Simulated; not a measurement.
# Charge state −1 of Li_Si in SiC (P6_3mc), part 2 of 2

Aim: the structure, spin and electronic states of Li_Si in SiC (P6_3mc) with charge −1. The model is a cell of 108 host atoms with 1 Si taken out and 1 Li put in.

Plane-wave PAW DFT, r2SCAN; relaxation and single points of a defect supercell at fixed charge in a uniform background.

So far: The starting structure; Relaxing the atoms, r2SCAN.

## Step 2: Relaxing the atoms, r2SCAN (continued)

Level of this step: plane-wave PAW DFT, r2SCAN; relaxation of all atoms of a defect supercell at fixed charge in a uniform background; PAW set soft_1.

The steps of the relaxation:

```csv
step,energy less that of the first step (eV),largest force component (eV/Å)
1,0.0000,2.9796
2,-3.3404,1.4322
3,-4.4102,0.2732
4,-4.4244,0.0719
5,-4.4262,0.0382
6,-4.4273,0.0195
```

The atoms that moved most (Å, from the sites as typed, ahead of the random displacement, the mean shift of all atoms taken out):

```csv
atom,dx,dy,dz,length
C71,-0.154,0.087,0.096,0.201
C59,-0.030,-0.156,0.056,0.169
C107,0.120,0.101,0.050,0.165
C104,0.019,-0.007,-0.139,0.141
Li101,-0.002,-0.009,-0.065,0.066
Si29,-0.037,0.005,-0.014,0.040
Si89,-0.025,0.029,-0.012,0.040
Si62,0.033,-0.017,0.011,0.039
```

The largest force component ends at 0.0195 eV/Å, within the tolerance of 0.02 eV/Å. The energy fell by 4.43 eV, counted from the randomly displaced start.

Neighbours of Li101 at the end:

```csv
atom,distance (Å)
C104,1.968
C59,2.066
C107,2.078
C71,2.112
Si62,3.001
Si50,3.011
Si98,3.024
Si89,3.035
Si29,3.044
Si53,3.065
Si65,3.068
Si77,3.076
Si5,3.082
```

## Step 3: Levels and charges at this geometry

Defect states can disperse in a cell of this size, so the energy is taken again at a 2×2×2 shifted mesh, on the relaxed structure. This run also reports how far each state near the gap is spread.

The sampling is now a 2×2×2 shifted mesh.

qm1.point/input.yaml reads:

```yaml
crystal:
  checkpoint: "../qm1.relax.run"
  host: checkpoint
total_charge: -1
basis:
  ecutwfc: 500
  xc_grid: 2
hamiltonian:
  xc: r2scan
  pseudopotentials: { kind: paw, paw: { folder: soft_1 } }
kpoints:
  mp_grid: { grid: [2, 2, 2], shift: [0.5, 0.5, 0.5] }
scf:
  occupations: { method: fermi_dirac, width: 0.01 }
  max_iter: 60
output:
  forces: true
  eigenvalues: true
  charged_corrections:
    epsilon: [7.09, 7.09, 7.35]
    static_epsilon: [10.43, 10.43, 10.95]
    defect_position: [0.666667, 0.666667, 0.499722]
  eigenstates: { localisation: true }
  populations: true
  band_densities: [{ bands: [v1, v1] }, { bands: [c1, c1] }]
  write_density: true
  write_potential: true
  volumetric_format: npy
checkpoint:
  read: "../qm1.relax.run"
  write: "../qm1.point.run"
  compress: false
  write_wavefunctions: false
  write_every: 100000
```

Command:

```console
dft run input.yaml --threads 4 --pin off --max-ram 15073MiB --backend cpu --events-out ev --progress --plain --runs-dir out
```

Numbers of over 12 decimals in the logs are rounded to 6 here.

What it wrote:

```text
[...]
crystal.checkpoint: the structure is that of <dir>, a `relax` run, at its step 6: its result, under r2scan at a charge of -1 e; 108 atoms read, 0 with a starting moment; crystal.structure_sha256 for this input is
[...]
Crystal: 108 atoms, lattice volume = 1116.095 Å³
Basis set: ecut = 500 eV, 28399 PW (Γ), exchange–correlation on 144×144×240 points (8 copies of the dense FFT grid, shifted against one another)
Bands: 324, of which v1, the nominal top of the filled ones, is band 216 counted from 1 (215 counted from 0)
Symmetry: 1 space group operations
[...]
k-points: 4 of 8 (time reversal used)
[...]
Stability of the state it starts from, as read at its close in the unpolarized treatment: not read negative (Ritz values of 1 − χ₀K, real part plus size of imaginary part, from 1.0 to 1.3, by its mixing steps under no symmetry)
[...]
SCF iter  13: F=-47682.310793 eV  HF=-47682.310793 eV  |F-HF|=8.59e-9  |Δ(HF+E_count)|=   3.01e-9  Δρ=5.85e-7  dr2=1.08e-8  dr2_τ=3.88e-10  ethr=2.31e-11  ⟨swp⟩=17.0  Hψ=11392  notcnv=0
SCF 1 converged in 13 iterations: F = -47682.310793 eV  dr2 = 1.08e-8
[...]
SCF converged after 13 iterations
Free energy (F): -47682.310793 eV
[...]
Internal energy: -47682.301795 eV  (E = F + TS)
E sigma→0 (E₀):  -47682.306294 eV
Entropy (-TS):   -0.008998 eV (-0.083 meV/atom)
Fermi energy:    9.862597 eV
[...]
--- Forces (eV/Å), atoms counted from 1 ---
  atom   1  Si     0.05129867    -0.02139552     0.05454951
  atom   2  Si    -0.00576312     0.00920829    -0.01549538
  [... 26 atoms left out ...]
  atom  29  Si     0.21431985     0.07403212     0.08655498
  [... 29 atoms left out ...]
  atom  59  C      0.54231865    -0.04857033     0.34290283
  [... 2 atoms left out ...]
  atom  62  Si     0.22395586    -0.13917099    -0.01595747
  [... 2 atoms left out ...]
  atom  65  Si     0.14932991     0.35599554     0.12730068
  [... 5 atoms left out ...]
  atom  71  C     -0.14971737     0.08267264    -0.48126706
  [... 5 atoms left out ...]
  atom  77  Si    -0.23154548    -0.28974818     0.12615412
  [... 11 atoms left out ...]
  atom  89  Si     0.04963424    -0.21130466     0.08343851
  [... 11 atoms left out ...]
  atom 101  Li    -0.15110499     0.08748737    -0.04712731
  [... 2 atoms left out ...]
  atom 104  C     -0.37496069     0.22239181    -0.09006787
  [... 2 atoms left out ...]
  atom 107  C      0.33481291    -0.44245028     0.36536102
  [... 1 atom left out ...]
  max |Σ_I F_I| component: 8.39e-2 eV/Å
[...]
F Makov-Payne    = n/a  (the rows are of the electrons' constant alone; dft place-levels tells what screens the charge)
[...]
--- Band table (eV) ---
[...]
[... further k-points left out ...]
--- Löwdin populations: 108 sites ---
  site symbol       q [e]
     0     Si      2.9390
     1     Si      2.9400
  [... 26 atoms left out ...]
    28     Si      2.9559
  [... 29 atoms left out ...]
    58      C      4.9785
  [... 2 atoms left out ...]
    61     Si      2.9436
  [... 2 atoms left out ...]
    64     Si      2.9551
  [... 5 atoms left out ...]
    70      C      4.9608
  [... 5 atoms left out ...]
    76     Si      2.9555
  [... 11 atoms left out ...]
    88     Si      2.9565
  [... 11 atoms left out ...]
   100     Li      2.2913
  [... 2 atoms left out ...]
   103      C      5.1459
  [... 2 atoms left out ...]
   106      C      4.9688
  [... 1 atom left out ...]
  spilling = 0.010389 (of n_electrons = 432.000000)
--- Band densities, each state counted as filled ---
  window                                       electrons  max residual (eV)  cut levels
  bands: [v1, v1]                               2.000000             3.7e-9           0
  bands: [c1, c1]                               2.000000             1.0e-7           0
```

The job ended after 4 min (4 threads of Arm Neoverse V1, shared host; peak memory 8.1 GiB; 15 min of CPU time).

The column dr2 measures how far the density is from self-consistency, as an energy; F and HF (Harris–Foulkes) agree once it is small.

Under r2SCAN at a 2×2×2 shifted mesh the largest force component on this structure is 0.54 eV/Å, so it isn't at rest in these settings.

States next to the filling edge at the first k-point, on the run's own zero (eigenstates.tsv). The participation number counts the atoms that a state is spread over, of 108; bands count from 0.

```csv
spin,band,energy (eV),occupation,participation,largest share on,share
both,210,8.669,2.00,74.8,C71,0.03
both,211,8.758,2.00,64.7,C20,0.04
both,212,8.864,2.00,68.4,C107,0.04
both,213,8.945,2.00,58.7,C107,0.05
both,214,9.263,2.00,11.8,C107,0.20
both,215,9.810,1.99,6.6,C104,0.36
both,216,9.884,0.22,7.5,C71,0.32
both,217,12.137,0.00,86.7,Si76,0.02
both,218,12.164,0.00,91.8,Si4,0.02
both,219,12.433,0.00,90.9,Si75,0.02
both,220,12.454,0.00,81.9,Si15,0.02
```

Valence electrons by atom (Löwdin), nearest atoms first, with the excess over far atoms of the same element, which can also hold differences between inequivalent host sites (the log counts sites from 0):

```csv
atom,distance from the centre (Å),electrons,excess
Li101,0.06,2.291,-
C104,2.03,5.146,0.164
C59,2.05,4.978,-0.003
C107,2.05,4.969,-0.013
C71,2.08,4.961,-0.021
Si89,3.04,2.956,0.008
Si29,3.05,2.956,0.008
Si62,3.05,2.944,-0.005
```

Valence density in the ac plane at fractional y = 0.667, through the centre, with atoms of Si and C and Li within 0.45 Å of it. It is the smooth field of the valence electrons, not physical close to the nuclei.

Ten steps, logarithmic in the rise over the least value, from '0' (0.1 e/Å³) to '9' (4.3 e/Å³), each cell a mean:
```
44433344444333344444333344
66421245665321246665311356
77643357777533467776433567
77644456776544467776544567
44433334444333334444333344
01234321001234321002333310
02355542002455531013455421
12456542113456542123566531
01244431002344321012344321
11233322112333210001233321
34444444334444321111344443
24555554334543227983234543
44432344444321117983112344
65421245665321134543211356
77643357777533457776433567
77644457776544567776544567
44433334444333445554433344
01234321001233321112333310
01355542002455531012455431
12456543113456542123566531
01244431002344421012344321
11233322112333321112333321
34445444334444444334444443
24555554334555553234555543
```
Columns run along a (9.2 Å), rows up along c (15.1 Å). Atoms in or near the plane, at fractional coordinates: Si at (0.00, 0.50), Si at (0.00, 0.00), C at (0.00, 0.87), C at (0.00, 0.37), Si at (0.33, 0.50), Si at (0.33, 0.00), C at (0.33, 0.87), C at (0.33, 0.37), Li at (0.67, 0.50), Si at (0.67, 0.00), C at (0.67, 0.87), C at (0.67, 0.37).

Electrostatic potential energy in the ac plane at fractional y = 0.667, through the centre, with atoms of Si and C and Li within 0.45 Å of it. With pseudopotentials it is smooth inside the atoms' cores, unlike the true potential.

Ten even steps from '_' (-26 eV) to '@' (13 eV), each cell a mean:
```
::..++%%@@%%**::....::##@@@@%%++..::..--##@@@@##--..
++##%%@@@@@@@@##++++##@@@@@@@@%%**++**%%@@@@@@@@%%**
__::##%%%%%%%%--____--%%%%%%%%##..____++%%%%%%%%++__
..--####**####++....++##****####--..::**##****##**::
@@@@%%##**##%%@@@@@@@@%%######%%@@@@@@@@%%####%%@@@@
@@@@@@@@@@@@@@@@@@@@@@@@@@@@@@@@@@@@@@@@@@@@@@@@@@@@
@@@@@@%%%%%%@@@@@@@@@@@@%%%%%%@@@@@@@@@@@@%%%%@@@@@@
@@@@%%##**##%%@@@@@@@@%%****##%%@@@@@@@@##****##@@@@
@@@@%%######%%@@@@@@@@%%####%%%%@@@@@@@@%%####%%@@@@
@@@@@@@@@@@@@@@@@@@@@@@@@@@@@@@@@@@@@@@@@@@@@@@@@@@@
==**%%@@@@@@%%**====##%%@@@@@@@@@@%%@@@@@@@@@@%%##++
--..++%%@@%%++..----..**@@@@@@%%==..--##@@@@@@##..::
::..++%%@@@@**::....::##@@@@@@%%++::==##@@@@@@##::..
++##%%@@@@@@@@##++++##@@@@@@@@@@@@%%@@@@@@@@@@@@%%**
__::##@@%%%%%%--____--%%@@%%@@%%--..::##@@@@@@%%++__
..--####**####++....++%%##**####::__..++##****##**::
@@@@%%######%%@@@@@@@@%%######@@@@%%%%@@%%####%%@@@@
@@@@@@@@@@@@@@@@@@@@@@@@@@@@@@@@@@@@@@@@@@@@@@@@@@@@
@@@@@@%%%%%%@@@@@@@@@@@@%%%%%%@@@@@@@@@@@@%%%%@@@@@@
@@@@%%##**##%%@@@@@@@@%%****##%%@@@@@@%%##****%%@@@@
@@@@%%######%%@@@@@@@@%%####%%%%@@@@@@%%%%####%%@@@@
@@@@@@@@@@@@@@@@@@@@@@@@@@@@@@@@@@@@@@@@@@@@@@@@@@@@
==**%%%%%%@@%%**====**%%@@@@@@%%++==++##%%@@@@%%##++
==..==%%%%%%++..----..**%%%%%%==..==..::##%%%%##::::
```
Columns run along a (9.2 Å; values clipped at the 3rd and 97th percentile), rows up along c (15.1 Å). Atoms in or near the plane, at fractional coordinates: Si at (0.00, 0.50), Si at (0.00, 0.00), C at (0.00, 0.87), C at (0.00, 0.37), Si at (0.33, 0.50), Si at (0.33, 0.00), C at (0.33, 0.87), C at (0.33, 0.37), Li at (0.67, 0.50), Si at (0.67, 0.00), C at (0.67, 0.87), C at (0.67, 0.37).

From the caveats of place-levels on the r2SCAN run of this state at a 2×2×2 shifted mesh, each cut to its opening words:

- charge −1: the host's ions (past the first shell or, of a walk that freed a part, those that it held) aren't shown at rest: they stand up to 0.046 Å off their sites, 0.69 [...]

## Step 4: What came out

* charge: −1
* total moment: none, the run has no spin polarisation
* energy over the lowest state of this charge, uncorrected: 0.27 eV
* energy gained in the first finished relaxation of this state as set up: 4.43 eV, from the randomly displaced start
* largest displacement from the ideal sites: 0.20 Å
* neighbours of Li101: C 1.97, C 2.07, C 2.08, C 2.11, Si 3.00, Si 3.01, Si 3.02, Si 3.03, Si 3.04, Si 3.06, Si 3.07 Å
* correction by place-levels, image charge and alignment (r2SCAN): 0.34 eV
* move of Li101 off its site: 0.07 Å
* states at the filling edge: filled in part

At charge −1 the cell relaxes by 4.43 eV from its start (a figure that depends in part on that start) in its first finished relaxation; after the last one (r2SCAN) atoms stand up to 0.20 Å from the ideal sites. place-levels (r2SCAN) holds charge −1 at 2 μB (lowest) and 0 μB (0.32 eV over the lowest), and puts (0/−1) at 0.80 eV and (−1/−2) at 1.31 eV above the valence top, with a gap of 2.37 eV. Another run of this charge, with another spin or start, lies 0.27 eV lower under r2SCAN at a 2×2×2 shifted mesh, so this is not the ground state. The energy fell by 4.427 eV from the randomly displaced start; against the sites as typed, C71 ends farthest off, by 0.20 Å, once the mean shift is taken out. Under r2SCAN at a 2×2×2 shifted mesh, some levels at the filling edge are filled in part, under a smearing of 0.01 eV. What this leaves open: r2SCAN makes the gap too small and tends to spread out bound carriers; force components of up to 0.54 eV/Å remain in a run at the final settings.

[Logs are printed without paths, hosts, clocks, repeated set-up lines and the standing remarks that a program may print on its own settings, such as how far it seeks lower states.]

[Hosts, paths, dates, database ids (printed as entryN), source tags and the programs' standing remarks are cut or masked in the printed files.]

[A defect's name tells the site on which it was built; relaxed atoms can leave that site.]

[For some hosts the program warned that the k-mesh of the response run may be too coarse for force constants and the static dielectric constant; such warnings are not shown here.]
